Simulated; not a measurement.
# SrLaNiO4: parallel and opposed starts, part 2 of 2

Wanted: the moments of SrLaNiO4 and the energy of each order that was tried.

Plane-wave spin-polarised DFT; first run at LDA with U = 6 eV on Ni d; each input names its own settings.

So far, largest site moment (μB): step 2 (order 1, typed as ferro +) 1.21.

### Step 3. Order 2, typed as antiferro q=(0,0,1/2) +−

Level of this step: LDA with U = 6 eV on Ni d; plane-wave spin-polarised DFT, collinear, default PAW files, self-consistent single point.

Wavevectors q are in fractions of the reciprocal vectors of the first cell as typed.

Now an order with opposed moments, at the same cutoff and smearing.

To compare like with like, the orbital state of the lowest run so far is carried over.

The cell is doubled to 14 atoms to hold this order.

The input, input.yaml:

```yaml
crystal:
  lattice:
    - [-1.932012, 1.932012, 6.236601]
    - [1.932012, -1.932012, 6.236601]
    - [3.864024, 3.864024, -12.473202]
  atoms:
    - { symbol: Sr, position: [0.360131, 0.360131, 0.0] }
    - { symbol: Sr, position: [0.360131, 0.360131, 0.5] }
    - { symbol: La, position: [0.639448, 0.639448, 0.0] }
    - { symbol: La, position: [0.639448, 0.639448, 0.5] }
    - { symbol: Ni, position: [0.996774, 0.996774, 0.0], spin: 2.0 }
    - { symbol: Ni, position: [0.996774, 0.996774, 0.5], spin: -2.0 }
    - { symbol: O, position: [0.163223, 0.163223, 0.0] }
    - { symbol: O, position: [0.163223, 0.163223, 0.5] }
    - { symbol: O, position: [0.828714, 0.828714, 0.0] }
    - { symbol: O, position: [0.828714, 0.828714, 0.5] }
    - { symbol: O, position: [0.505856, 0.005856, 0.25] }
    - { symbol: O, position: [0.505856, 0.005856, 0.75] }
    - { symbol: O, position: [0.005856, 0.505856, 0.25] }
    - { symbol: O, position: [0.005856, 0.505856, 0.75] }
magnetization:
  spin_polarized: true
kpoints:
  mp_grid: { grid: [10, 10, 5] }
hamiltonian:
  xc: lda
  hubbard:
    occupation_matrices:
      a2_more:
        matrix:
          - [0.9103, 0.0, 0.0, 0.0, 0.0]
          - [0.0, 0.996, 0.0, 0.0, 0.0]
          - [0.0, 0.0, 0.996, 0.0, 0.0]
          - [0.0, 0.0, 0.0, 0.8733, 0.0]
          - [0.0, 0.0, 0.0, 0.0, 0.9958]
      a2_less:
        matrix:
          - [0.2883, 0.0, 0.0, 0.0, 0.0]
          - [0.0, 0.9944, 0.0, 0.0, 0.0]
          - [0.0, 0.0, 0.9944, 0.0, 0.0]
          - [0.0, 0.0, 0.0, 0.2779, 0.0]
          - [0.0, 0.0, 0.0, 0.0, 0.9952]
    sites:
      - { site: 4, l: d, u_eff: 6.0, starting_ns: [{ spin: up, occupation_matrix: a2_more }, { spin: down, occupation_matrix: a2_less }] }
      - { site: 5, l: d, u_eff: 6.0, starting_ns: [{ spin: up, occupation_matrix: a2_less }, { spin: down, occupation_matrix: a2_more }] }
    projectors: ortho-atomic
scf:
  occupations: { method: fermi_dirac, width: 0.05 }
  lower_state_search: "off"
checkpoint:
  write: ground.run
  compress: false
  write_wavefunctions: false
  write_every: 100000
```

On the command line:

```
dft run input.yaml --threads 4 --pin off --max-ram 8192MiB --backend cpu --events-out ev --progress --plain --runs-dir out
```

Numbers of over 12 decimals in the logs are rounded to 6 here.

Output:

```text
[...]
Crystal: 14 atoms, lattice volume = 186.233 Å³
Basis set: ecut = 420 eV, 3647 PW (Γ), FFT grids on a1+a2+a3, a2, −a1+a2
Bands: 79, of which v1, the nominal top of the filled ones, is band 63 counted from 1 (62 counted from 0)
Symmetry: 4 space group operations
[...]
k-points: 93 of 500 (time reversal used)
[...]
Starting moments: Σ|m| = 4 μB on 2 of 14 sites
Starting magnetic order: antiferromagnet; a translation exchanges its spin sublattices: spin-degenerate at every k-point
[...]
SCF iter   1: F=—  HF=-35042.588154 eV  |F-HF|=—  |Δ(HF+E_count)|=         —  Δρ=7.87e-2 (↑7.87e-2 ↓7.87e-2)  dr2=2.69e1  dr2_m=2.80e0  M=0.000 μB ∫|m|=2.284 μB  β_m=0.30  ethr=3.10e-3  ⟨swp⟩=6.1  Hψ=29443  notcnv=0  defer=6
[...]
SCF iter  20: F=-35038.217131 eV  HF=-35038.217131 eV  |F-HF|=8.53e-9  |Δ(HF+E_count)|=   4.79e-9  Δρ=1.25e-6 (↑1.25e-6 ↓1.25e-6)  dr2=8.42e-9  dr2_m=1.52e-10  M=0.000 μB ∫|m|=2.529 μB  ethr=4.21e-11  ⟨swp⟩=1.0  Hψ=19560  notcnv=0
SCF 1 converged in 20 iterations: F = -35038.217131 eV  dr2 = 8.42e-9
[...]
SCF converged after 20 iterations
an eigenvalue changed by more than its tolerance at an iteration that met the thresholds in force, so the SCF went on 1 time: the last check found none over its tolerance
Magnetization: 0.0000 μB (63.0000 up, 63.0000 down)
Absolute magnetization: 2.5342 μB (∫|ρ↑−ρ↓|, with the PAW one-centre terms)
[...]
Per-site moments (μB) at R_I (Å): [(-0.000282398, 1.013130), (0.000282398, 1.013130), (-0.00252108, 0.973811), (0.00252108, 0.973811), (1.047703, 0.798324), (-1.047703, 0.798324), (-0.026618, 0.856413), (0.026618, 0.856413), (-0.053594, 0.864702), (0.053594, 0.864702), (-1.565435233715293e-16, 0.798324), (1.5755082902477664e-16, 0.798324), (1.352710464911921e-16, 0.798324), (-1.4471587487385642e-16, 0.798324)]
Free energy (F): -35038.217131 eV
[...]
Internal energy: -35038.173094 eV  (E = F + TS)
E sigma→0 (E₀):  -35038.195112 eV
Entropy (-TS):   -0.044036 eV (-3.145 meV/atom)
Fermi energy:    10.081142 eV
[...]
--- Specified on-site occupations, and those of the state reported ---
  electrons in the specified blocks: 16.6432 specified, 16.7769 found
  site 4 (l=d) ↓: largest change of an orbital's occupation 0.1113; electrons 3.5502 specified, 3.6704 found; spectral distance 0.1046
  site 5 (l=d) ↑: largest change of an orbital's occupation 0.1113; electrons 3.5502 specified, 3.6704 found; spectral distance 0.1046
[...]
Occupation matrices written to <dir>
```

Elapsed: 58 s, on 4 threads of Intel Xeon Platinum 8488C (Sapphire Rapids), shared host; peak memory 2.3 GiB; 3.7 min of CPU time.

Site moment by atom:

```tsv
atom	site moment (μB)
Sr1	0.00
Sr2	0.00
La3	0.00
La4	0.00
Ni5	1.05
Ni6	-1.05
O7	-0.03
O8	0.03
O9	-0.05
O10	0.05
O11	0.00
O12	0.00
O13	0.00
O14	0.00
```

The run ends antiferromagnetic, with moments up to 1.05 μB, 42.2 meV an atom above the first run in free energy.

### Step 4. Run 3 (antiferro q=(0,1/2,0) +−)

A self-consistent run from these starting moments shows which magnetic state they lead to.

To compare like with like, the orbital state of the lowest run so far is carried over.

The cell is doubled to 14 atoms to hold this order.

This run holds the same structure in another cell (b 6.809 → 13.618 Å, c 13.618 → 6.809 Å).

input.yaml, the sections that differ from step 3:

```yaml
crystal:
  lattice:
    - [-1.932012, 1.932012, 6.236601]
    - [3.864024, -3.864024, 12.473202]
    - [1.932012, 1.932012, -6.236601]
  atoms:
    - { symbol: Sr, position: [0.360131, 0.1800655, 0.0] }
    - { symbol: Sr, position: [0.360131, 0.6800655, 0.0] }
    - { symbol: La, position: [0.639448, 0.319724, 0.0] }
    - { symbol: La, position: [0.639448, 0.819724, 0.0] }
    - { symbol: Ni, position: [0.996774, 0.498387, 0.0], spin: 2.0 }
    - { symbol: Ni, position: [0.996774, 0.998387, 0.0], spin: -2.0 }
    - { symbol: O, position: [0.163223, 0.0816115, 0.0] }
    - { symbol: O, position: [0.163223, 0.5816115, 0.0] }
    - { symbol: O, position: [0.828714, 0.414357, 0.0] }
    - { symbol: O, position: [0.828714, 0.914357, 0.0] }
    - { symbol: O, position: [0.505856, 0.002928, 0.5] }
    - { symbol: O, position: [0.505856, 0.502928, 0.5] }
    - { symbol: O, position: [0.005856, 0.252928, 0.5] }
    - { symbol: O, position: [0.005856, 0.752928, 0.5] }
kpoints:
  mp_grid: { grid: [10, 5, 10] }
# magnetization, hamiltonian, scf, checkpoint: as in step 3
```

Output:

```text
[...]
Crystal: 14 atoms, lattice volume = 186.233 Å³
Basis set: ecut = 420 eV, 3677 PW (Γ), FFT grids on a1+a3, a2+2a3, a3
Bands: 79, of which v1, the nominal top of the filled ones, is band 63 counted from 1 (62 counted from 0)
Symmetry: 2 space group operations
[...]
k-points: 141 of 500 (time reversal used)
[...]
Free energy (F): -35038.532241 eV
[...]
Internal energy: -35038.502198 eV  (E = F + TS)
E sigma→0 (E₀):  -35038.517219 eV
Entropy (-TS):   -0.030043 eV (-2.146 meV/atom)
Fermi energy:    10.079064 eV
[...]
--- Specified on-site occupations, and those of the state reported ---
  electrons in the specified blocks: 16.6432 specified, 16.7163 found
[...]
Occupation matrices written to <dir>
[key lines of the parts left out:]
SCF converged after 22 iterations
Magnetization: 0.0000 μB (63.0000 up, 63.0000 down)
```

Wall time 92 s (4 threads); peak memory 3.1 GiB; 5.9 min of CPU time.

Site moment by atom:

```tsv
atom	site moment (μB)
Sr1	0.00
Sr2	0.00
La3	0.00
La4	0.00
Ni5	1.13
Ni6	-1.13
O7	0.04
O8	-0.04
O9	-0.05
O10	0.05
O11	0.07
O12	-0.07
O13	-0.01
O14	0.01
```

The run ends antiferromagnetic, with moments up to 1.13 μB, 19.7 meV an atom above the first run in free energy.

### Step 5. Energies of the orders

Lowest of the starts tried; no proof of the ground state. Ranking, by row:

```tsv
typed order	final state	order kept	energy over the lowest (meV an atom)	energy (meV a magnetic atom)	largest moment (μB)	net moment (μB a cell)	atoms
ferro +	ferromagnetic	yes	0	0	1.213	1	7
antiferro q=(0,1/2,0) +-	antiferromagnetic	yes	19.65	137.6	1.129	0	14
antiferro q=(0,0,1/2) +-	antiferromagnetic	yes	42.16	295.1	1.048	0	14
```

### Step 6. Do the couplings give these energies?

Couplings from a run on the lowest state (constrained moments), the nearest shells, then any above a tenth of the largest J:

```tsv
pair	distance (Å)	mean J (meV)	range within the shell (meV)
Ni–Ni	3.86	32.6	0
Ni–Ni	5.46	-4.14	0
Ni–Ni	6.81	0.155	0
Ni–Ni	7.73	-1.22	0
Ni–Ni	8.64	0.360	0
Ni–Ni	8.73	0.0155	0
Ni–Ni	10.30	-0.00334	0
Ni–Ni	10.93	-0.0311	0
```

With E = −Σ J e·e over ordered pairs, summed pair by pair out to 11.59 Å, the orders cost (meV a magnetic atom):

```tsv
typed order	self-consistent	from the couplings
ferro +	0.0	0.0
antiferro q=(0,1/2,0) +-	137.6	95.7
antiferro q=(0,0,1/2) +-	295.1	256.1
```

### Step 7. Outcome

```
lowest state found                : ferromagnetic (typed ferro +)
largest site moment in that state : 1.21 μB
net moment a cell in that state   : 1 μB
next state                        : antiferromagnetic, 138 meV a magnetic atom higher
```

What this shows: Of the runs that finished, the ferromagnetic state from the start «ferro +» lies lowest, with moments up to 1.21 μB, 138 meV a magnetic atom below the next, an antiferromagnetic state. The couplings rank the orders as the self-consistent runs do; the largest miss is 41.9 meV, on an order at 138 meV.

**Limits.** Only free energies at a smearing of 0.05 eV are compared; with states at the Fermi level the differences shift at zero width. Only 3 distinct collinear end states were compared; further patterns, canted and longer-period orders are not in the ranking. The cell is a computed entry of a database, at its computed volume; whether it is the phase that this substance takes at low temperature was not checked, so the results belong to this structure alone. This state has no gap, for one spin at least. Whether the real crystal is a metal was not checked: correlation or a distortion that this level or cell lacks can open a gap in such compounds, and a U can create order in a metal.

[Logs and program files are shortened in this print: banners, set-up blocks, solver, clock and traceback lines can be left out without a mark of their own.]

[Logs are printed without paths, hosts, clocks, repeated set-up lines and the standing remarks that a program may print on its own settings, such as how far it seeks lower states.]

[Hosts, paths, dates, database ids (printed as entryN), source tags and the programs' standing remarks are cut or masked in the printed files.]

[Where a cell is said to come from a database of computed structures, the database is the Materials Project.]
